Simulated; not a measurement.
# How LiCuO2 absorbs and reflects light

Aim: the dielectric function of LiCuO2, and the optical constants that follow from it.

Main program and level: unnamed code; DFT, PBE, plane-wave PAW, default files, scalar-relativistic, independent-particle optical response without local fields.

**1. Set-up**

It takes space group R-3m (No. 166, trigonal). The conventional cell has a = 2.944 Å, b = 2.944 Å, c = 14.336 Å, α = 90.00°, β = 90.00°, γ = 120.00°. Cu has 6 O at 2.03 Å nearest. O has 3 Cu at 2.03 Å and 3 Li at 2.13 Å nearest. Nearest to Li lie 6 O at 2.13 Å. Farther neighbours and most contacts between anions are not listed.

Coordinates:

```cif
data_structure
_symmetry_space_group_name_H-M 'P 1'
_symmetry_Int_Tables_number 1
_cell_length_a 5.0718
_cell_length_b 5.0718
_cell_length_c 5.0718
_cell_angle_alpha 33.740
_cell_angle_beta 33.740
_cell_angle_gamma 33.740
_cell_volume 35.86
loop_
_atom_site_label
_atom_site_type_symbol
_atom_site_fract_x
_atom_site_fract_y
_atom_site_fract_z
_atom_site_occupancy
Cu1 Cu 0.00000 0.00000 0.00000 1
O2 O 0.25637 0.25637 0.25637 1
O3 O 0.74363 0.74363 0.74363 1
Li4 Li 0.50000 0.50000 0.50000 1
```

**2. Ground state and bands**

First the ground state: is it a metal or has it a gap?

This step: DFT, PBE, plane-wave PAW, default files, scalar-relativistic, ground state.

Contents of input.yaml:

```yaml
crystal:
  lattice:
    - [1.4718471383, 0.8497713415, 4.7785718475]
    - [-1.4718471383, 0.8497713415, 4.7785718475]
    - [0.0, -1.699542683, 4.7785718475]
  atoms:
    - { symbol: Cu, position: [0.0, 0.0, 0.0] }
    - { symbol: O, position: [0.256374, 0.256374, 0.256374] }
    - { symbol: O, position: [0.743626, 0.743626, 0.743626] }
    - { symbol: Li, position: [0.5, 0.5, 0.5] }
kpoints:
  mp_grid: { grid: [9, 9, 9] }
  band_path:
    path:
      - [[0.0, 0.0, 0.0], [0.5, 0.0, 0.0], [0.5, 0.1877489, -0.1877489]]
      - [[0.8122511, 0.5, 0.1877489], [0.5, 0.5, 0.5], [0.0, 0.0, 0.0], [0.34387445, 0.0, -0.34387445]]
      - [[0.65612555, 0.34387445, 0.0], [0.5, 0.5, 0.0], [0.65612555, 0.65612555, 0.1877489], [0.5, 0.5, 0.5]]
      - [[0.5, 0.0, 0.0], [0.8122511, 0.34387445, 0.34387445]]
    npoints: 7
scf:
  occupations: { method: fermi_dirac, width: 0.05 }
  n_extra_bands: 8
hamiltonian:
  xc: pbe
  pseudopotentials: { kind: paw }
output:
  forces: true
  stress: true
  populations: true
  write_bands: true
  write_density: true
  write_potential: true
  elf: true
  volumetric_format: npy
```

Started as:

```console
$ dft run input.yaml --threads 2 --pin off --max-ram 5120MiB --backend cpu --events-out ev --progress --plain --runs-dir out
```

Numbers of over 12 decimals in the logs are rounded to 6 here.

Output:

```text
basis.fft_grid_basis auto: the FFT boxes are laid along the combinations [[1, -1, 0], [0, 1, 0], [0, -1, 1]] of the cell's own vectors, 2.944, 5.072 and 2.944 Å long. The dense box has 20×36×20 points. Along the cell's own vectors, as sized, it would have 36×36×36, 3.24 times as many. Of the 12 symmetry operations that the crystal satisfies within crystal.symmetry.tolerance (time reversal apart; of a slab, those that [...]
scf.n_extra_bands = 8 over 17 filled bands (N_el = 34.0): the run solves 25 bands
Engine: dft, aarch64-unknown-linux-gnu
Pseudopotentials: kind: paw
Pseudopotential: Cu, paw, valence charge 19, recommended cutoff 420 eV (normal), Cu.paw
Pseudopotential: O, paw, valence charge 6, recommended cutoff 420 eV (normal), O.paw
Pseudopotential: Li, paw, valence charge 3, recommended cutoff 420 eV (normal), Li.paw
Functional definition: PBE
  parameter kappa = 0.804
  parameter beta = 0.066725
  exchange = pbe_x(kappa = kappa, mu = beta*pi^2/3)
  correlation = pbe_c(beta = beta)
Crystal: 4 atoms, lattice volume = 35.860 Å³
Basis set: ecut = 420 eV, 681 PW (Γ), FFT grids on a1−a2, a2, −a2+a3, exchange–correlation on 40×72×40 points (8 copies of the dense FFT grid, shifted against one another)
Bands: 25, of which v1, the nominal top of the filled ones, is band 17 counted from 1 (16 counted from 0)
Symmetry: 12 space group operations
Space group: R-3m (ITA 166), of the structure as read, at distance tolerance 3.3e-5 Å
k-points: 85 of 729
Non-local potential: Cu, projectors of the file, l = 0: 3, l = 1: 2, l = 2: 3, l = 3: 1
Non-local potential: O, projectors of the file, l = 0: 2, l = 1: 2, l = 2: 1
Non-local potential: Li, projectors of the file, l = 0: 3, l = 1: 2, l = 2: 1
PAW form: soft (Blöchl's): semilocal exchange-correlation on the pseudo side does not see the compensation charge
PAW one-centre angular grid: Cu, 590 points (default); XC on 64 Gauss nodes
PAW one-centre angular grid: O, 110 points (default); XC on 64 Gauss nodes
PAW one-centre angular grid: Li, 110 points (default); XC on 64 Gauss nodes
Initial density: superposition of atomic densities (neutral atoms: chi_scale 0, normalization atom), corrected by the library's trained network
Initial wavefunctions: pseudopotential atomic-orbital guess
Functional: x = pbe(κ = 0.804, μ = 0.219515), c = pbe(β = 0.066725)
SCF iter   1: F=—  HF=-7963.641447 eV  |F-HF|=—  |Δ(HF+E_count)|=         —  Δρ=5.18e-3  dr2=6.17e-3  ethr=1.77e-3  ⟨swp⟩=5.3  Hψ=8457  notcnv=0  defer=124
preconditioner: auto → Kerker (q_TF=auto, 2.704 Å⁻¹)  [metal: Δε(μ)=0.023 eV  Ē_g=16.243 eV  σ=0.050 eV  W_gap=0.12  n_scr=16 (ndim 8)  ℏωp=30.4 eV  f_vac=0.003  D(μ)=4.96/eV (n_scr^D=66)]
SCF iter   2: F=—  HF=-7963.641046 eV  |F-HF|=—  |Δ(HF+E_count)|=   4.01e-4  Δρ=2.35e-3  dr2=2.00e-3  ethr=1.82e-5  ⟨swp⟩=2.3  Hψ=3592  notcnv=0  defer=143
SCF iter   3: F=—  HF=-7963.640713 eV  |F-HF|=—  |Δ(HF+E_count)|=   3.33e-4  Δρ=8.81e-4  dr2=7.35e-4  ethr=5.89e-6  ⟨swp⟩=1.9  Hψ=2778  notcnv=0  defer=143
SCF iter   4: F=—  HF=-7963.640595 eV  |F-HF|=—  |Δ(HF+E_count)|=   1.18e-4  Δρ=4.08e-4  dr2=1.85e-4  ethr=2.16e-6  ⟨swp⟩=1.0  Hψ=1956  notcnv=0  defer=143
SCF iter   5: F=—  HF=-7963.640543 eV  |F-HF|=—  |Δ(HF+E_count)|=   5.20e-5  Δρ=1.51e-4  dr2=7.47e-6  ethr=5.45e-7  ⟨swp⟩=2.0  Hψ=2770  notcnv=0  defer=143
SCF iter   6: F=—  HF=-7963.640522 eV  |F-HF|=—  |Δ(HF+E_count)|=   2.14e-5  Δρ=5.21e-5  dr2=1.09e-6  ethr=2.20e-8  ⟨swp⟩=2.2  Hψ=2737  notcnv=0  defer=143
SCF iter   7: F=-7963.640522 eV  HF=-7963.640522 eV  |F-HF|=1.75e-8  |Δ(HF+E_count)|=   2.30e-7  Δρ=2.03e-5  dr2=8.94e-8  ethr=2.94e-10  ⟨swp⟩=9.8  Hψ=14200  notcnv=0
SCF 1 converged in 7 iterations: F = -7963.640522 eV  dr2 = 8.94e-8
  greatest PAW one-centre occupation: 1.000 electrons in one spin orbital (limit 2), on the Cu atom at site 0 (counted from 0), in its partial waves of l = 0
NSCF: frozen V_eff on 67 k-points
SCF converged after 7 iterations
Free energy (F): -7963.640522 eV
Harris-Foulkes:  -7963.640522 eV  (|F-HF|=1.75e-8)
Internal energy: -7963.598477 eV  (E = F + TS)
E sigma→0 (E₀):  -7963.619500 eV
Entropy (-TS):   -0.042045 eV (-10.511 meV/atom)
Fermi energy:    8.696663 eV
--- Per-component energies (eV) ---
  E_band       = -574.552878
  E_kinetic    = 665.316144
  E_local      = -6217.738279  (includes V_loc(G=0)·N_el)
  E_nonlocal   = 446.601855
  E_hartree    = 2683.393152
  E_xc         = -247.188236
  E_vxc        = -316.821284  (∫ρ·V_xc dr)
  E_paw        = -1990.726038  (= ΣΔE_a)
  E_vpaw       = -518.715614  (= ΣTr[D̂ρ^β])
  E_aug_tail   = 0.005092  (compensation charges beyond the density's cutoff)
  E_ewald      = -3303.262168
  E_smearing   = -0.042045  (= −TS)
  E_closure    = 0.000000  (closes the sum)
  Σ components = -7963.640522   (vs F -7963.640522, Δ=0.00e0)
--- Forces (eV/Å), atoms counted from 1 ---
  atom   1  Cu     0.00000000     0.00000000     0.00000000
  atom   2  O      0.00000000     0.00000000     0.20516261
  atom   3  O      0.00000000     0.00000000    -0.20516261
  atom   4  Li    -0.00000000     0.00000000     0.00000000
  max |Σ_I F_I| component: 2.47e-32 eV/Å
--- Stress (GPa, compression-positive) ---
       -0.721749       0.000000       0.000000
        0.000000      -0.721749       0.000000
        0.000000       0.000000      -0.734659
  P = ⅓ Tr σ = -0.7261 GPa (-7.261 kbar)
--- Band table (eV; the first three rows and the last of 85) ---
  k-point 0: bands = [... 13 lower, 7.1853, 7.1853, 7.3453, 9.0892, 9.0892, 13.2973, 15.9276, 21.3582, ... 4 higher]
  k-point 1: bands = [... 13 lower, 7.1065, 7.2436, 7.3624, 8.7453, 9.0070, 13.8496, 16.5546, 21.2124, ... 4 higher]
  k-point 2: bands = [... 13 lower, 6.7543, 7.1776, 7.2150, 8.4404, 8.8670, 15.0950, 17.8664, 20.7970, ... 4 higher]
  k-point 84: bands = [... 13 lower, 6.3755, 7.1286, 7.3758, 8.7813, 9.0947, 14.9748, 16.5990, 21.3287, ... 4 higher]
--- Löwdin populations: 4 sites ---
  site symbol       q [e]
     0     Cu     17.7302
     1      O      6.8933
     2      O      6.8933
     3     Li      2.2848
  spilling = 0.005836 (of n_electrons = 34.000000)
```

Wall time 8.1 s (2 threads of Arm Neoverse N1, shared host); peak memory 0.35 GiB.

This run has no spin polarisation, although Cu can carry a moment.

This step gave:

| Item | Value |
| --- | --- |
| free energy | -7963.6405 eV |
| Fermi energy | 8.697 eV |
| electrons | 34 |
| symmetry operations | 12 |
| pressure | -0.7261 GPa |
| volume | 35.86 Å³ |
| gap on the path | 0 eV |

There are states at the Fermi level within the smearing, so the occupations stay smeared and the carriers get a Drude term. The cell is left with a pressure of -0.7 GPa and forces up to 0.21 eV/Å, as it stands unrelaxed at this level.

The electronic bands at the labelled points (eV, zero at the Fermi level; # counts the bands kept):

| point | #7 | #8 | #9 | #10 | #11 | #12 | #13 | #14 |
| --- | --- | --- | --- | --- | --- | --- | --- | --- |
| Γ | -1.51 | -1.51 | -1.35 | 0.39 | 0.39 | 4.60 | 7.23 | 12.66 |
| 0.43 of the way | -1.90 | -1.50 | -1.47 | -0.25 | 0.18 | 6.30 | 9.07 | 12.14 |
| L | -2.62 | -2.44 | -2.00 | -0.33 | 0.13 | 8.76 | 9.97 | 10.85 |
| 0.43 of the way | -2.43 | -2.15 | -1.82 | -0.22 | -0.04 | 9.38 | 10.70 | 10.71 |
| B1 | -2.49 | -1.93 | -1.80 | -0.20 | -0.16 | 9.87 | 9.97 | 10.55 |
| jump to B | -2.49 | -1.93 | -1.80 | -0.20 | -0.16 | 9.87 | 9.97 | 10.55 |
| 0.57 of the way | -2.14 | -1.63 | -1.36 | -0.42 | 0.14 | 7.50 | 8.76 | 12.64 |
| Z | -1.80 | -1.60 | -1.60 | 0.44 | 0.44 | 5.77 | 7.47 | 12.71 |
| 0.57 of the way | -1.63 | -1.55 | -1.55 | 0.41 | 0.41 | 5.04 | 7.35 | 12.56 |
| Γ | -1.51 | -1.51 | -1.35 | 0.39 | 0.39 | 4.60 | 7.23 | 12.66 |
| 0.57 of the way | -2.38 | -2.01 | -1.46 | -0.27 | 0.21 | 7.68 | 10.89 | 11.41 |
| X | -2.50 | -1.87 | -1.86 | -0.18 | -0.16 | 9.98 | 10.02 | 10.54 |
| jump to Q | -2.50 | -1.87 | -1.86 | -0.18 | -0.16 | 9.98 | 10.02 | 10.54 |
| 0.43 of the way | -2.44 | -2.08 | -1.87 | -0.13 | 0.12 | 8.44 | 9.59 | 11.54 |
| F | -2.66 | -2.44 | -2.07 | 0.32 | 0.39 | 7.32 | 9.12 | 12.01 |
| 0.43 of the way | -2.67 | -2.43 | -2.06 | 0.27 | 0.38 | 7.40 | 9.13 | 11.98 |
| P1 | -2.69 | -2.39 | -2.01 | 0.07 | 0.34 | 7.76 | 9.13 | 11.85 |
| 0.57 of the way | -2.25 | -1.60 | -1.35 | -0.41 | 0.34 | 7.13 | 8.53 | 12.58 |
| Z | -1.80 | -1.60 | -1.60 | 0.44 | 0.44 | 5.77 | 7.47 | 12.71 |
| jump to L | -2.62 | -2.44 | -2.00 | -0.33 | 0.13 | 8.76 | 9.97 | 10.85 |
| 0.43 of the way | -2.67 | -2.42 | -2.00 | -0.24 | 0.19 | 8.56 | 9.50 | 11.36 |
| P | -2.69 | -2.39 | -2.01 | 0.07 | 0.34 | 7.76 | 9.13 | 11.85 |

Electrostatic potential energy in the ac plane of the conventional cell at fractional y = 0.000, with atoms of Cu and O and Li within 0.2 Å of it. With pseudopotentials it is smooth inside the atoms' cores, unlike the true potential.

Ten even steps from '_' (-40 eV) to '@' (13 eV), each cell a mean:
```
____..==##@@@@@@@@@@##==..__
####%%@@@@@@@@@@@@@@@@@@%%##
@@@@@@@@@@@@@@@@@@@@@@@@@@@@
@@@@@@@@@@@@@@@@@@@@@@@@@@@@
@@@@@@@@@@@@@@@@@@@@@@@@@@@@
..::==##@@@@@@@@@@@@@@##--..
....==##@@@@@@@@@@@@@@**--..
%%@@@@@@%%%%######%%@@@@@@@@
@@@@@@@@@@%%%%##%%%%@@@@@@@@
@@@@@@@@@@@@@@@@@@@@@@@@@@@@
%%%%@@@@@@@@@@@@@@@@@@@@%%%%
--==++##@@@@@@@@@@@@@@##++--
==++**%%@@@@@@@@@@@@@@%%**++
@@@@@@@@@@@@@@@@@@@@@@@@@@@@
@@@@@@@@@@@@@@@@@@@@@@@@@@@@
@@@@@@@@%%%%######%%@@@@@@@@
**##%%@@@@%%%%##%%%%@@@@%%##
____::**@@@@@@@@@@@@@@++::__
--==**%%@@@@@@@@@@@@@@%%++==
@@@@@@@@@@@@@@@@@@@@@@@@@@@@
@@@@@@@@@@@@@@@@@@@@@@@@@@@@
@@@@@@@@@@@@@@@@@@@@@@@@@@@@
++++##%%@@@@@@@@@@@@@@%%**++
______--##@@@@@@@@%%**::____
```

ELF in the ac plane of the conventional cell at fractional y = 0.000, with atoms of Cu and O and Li within 0.2 Å of it. It is the smooth field of the valence electrons, not physical close to the nuclei.

Ten even steps from '0' (0.02) to '9' (0.85), each cell a mean:
```
65311222211235
11113567652111
00013456542100
11000000000001
77642000013567
78986310147998
67885211136887
65421111111345
00011122211000
00023566543100
10013466542101
98500011100169
76301122210036
00023567653100
00013445432100
11111111111111
77642111112467
57886310137886
89986300136899
55431000001345
00001111110000
00013567653100
21112456542112
86421111111247
```

**3. Spectrum**

The spectrum is a sum over vertical transitions between filled and empty bands at the fixed density, so many empty bands are needed.

This step: DFT, PBE, plane-wave PAW, default files, scalar-relativistic, independent-particle optical response without local fields.

input.yaml, the sections that differ from step 2:

```yaml
kpoints:
  mp_grid: { grid: [12, 12, 12] }
scf:
  occupations: { method: fermi_dirac, width: 0.1 }
output:
  optics:
    e_range: [0, 20]
    de: 0.05
    sigma: 0.15
    drude_damping: 0.1
    nscf_kmesh: { grid: [16, 16, 16] }
    bands: auto
# crystal, hamiltonian: as in step 2
```

Output:

```text
[...]
Crystal: 4 atoms, lattice volume = 35.860 Å³
Basis set: ecut = 420 eV, 681 PW (Γ), FFT grids on a1−a3, a2−a3, a3
Bands: 21, of which v1, the nominal top of the filled ones, is band 17 counted from 1 (16 counted from 0)
Symmetry: 12 space group operations
[...]
k-points: 189 of 1728
[...]
SCF iter   1: F=—  HF=-7963.703458 eV  |F-HF|=—  |Δ(HF+E_count)|=         —  Δρ=4.63e-3  dr2=8.34e-3  ethr=1.77e-3  ⟨swp⟩=4.9  Hψ=14977  notcnv=0
[...]
SCF iter  11: F=-7963.702763 eV  HF=-7963.702763 eV  |F-HF|=2.73e-12  |Δ(HF+E_count)|=  1.73e-11  Δρ=1.23e-7  dr2=4.26e-12  ethr=1.00e-12  ⟨swp⟩=2.0  Hψ=11397  notcnv=0
SCF 1 converged in 11 iterations: F = -7963.702763 eV  dr2 = 4.26e-12
[...]
NSCF: frozen V_eff on 417 k-points
output.optics: what the bands over the 75 summed would add to eps1, eps2 and the energy-loss function is held between a lower and an upper bound (4 Lanczos steps). eps1, eps2 and their loss function (loss_summed_bands) are given on every row as the summed bands alone make them. Along an axis, on a row where the two bounds hold the loss function to about 1 % of the greater of itself and 0.5 % of |1/eps|, its cell (loss_completed) is given, with the completed eps1 and eps2 that it is formed of (a cell that is left empty reads nan in the table and null in the record). The two bounds hold it so along every axis on all 400 rows up to 20.000 eV. [rest of the remark cut]
SCF converged after 11 iterations
Free energy (F): -7963.702763 eV
[...]
Internal energy: -7963.550612 eV  (E = F + TS)
E sigma→0 (E₀):  -7963.626688 eV
Entropy (-TS):   -0.152151 eV (-38.038 meV/atom)
Fermi energy:    8.681225 eV
[...]
--- Band table (eV; the first three rows and the last of 189) ---
  k-point 0: bands = [... 13 lower, 7.2007, 7.2007, 7.3476, 9.0946, 9.0946, 13.2999, 15.9332, 21.3605]
  k-point 1: bands = [... 13 lower, 7.1448, 7.2380, 7.3684, 8.8776, 9.0456, 13.6230, 16.3022, 21.2779]
  k-point 2: bands = [... 13 lower, 7.0035, 7.2692, 7.2924, 8.5277, 8.9367, 14.4326, 17.1925, 21.0376]
  k-point 188: bands = [... 13 lower, 6.8916, 7.1072, 7.1072, 9.1430, 9.1430, 14.4715, 16.1769, 21.4079]
```

Elapsed: 9.9 min, on 2 threads; peak memory 3 GiB; 11 min of CPU time.

This step gave:

| Item | Value |
| --- | --- |
| main peak of the optical conductivity above 1 eV, first axis | 15.00 eV |
| Drude plasma energy, first axis | 3.512 eV |
| bands summed | 75 |
| spectra valid up to | 68.6744 eV |
| program's estimate of the k-sum error in Im epsilon | 0.46 % |
| electrons in the f-sum | 20.85 |

(Part 1 of 2 ends here.)

[Logs are printed without paths, hosts, clocks, repeated set-up lines and the standing remarks that a program may print on its own settings, such as how far it seeks lower states.]

[Hosts, paths, dates, database ids (printed as entryN), source tags and the programs' standing remarks are cut or masked in the printed files.]
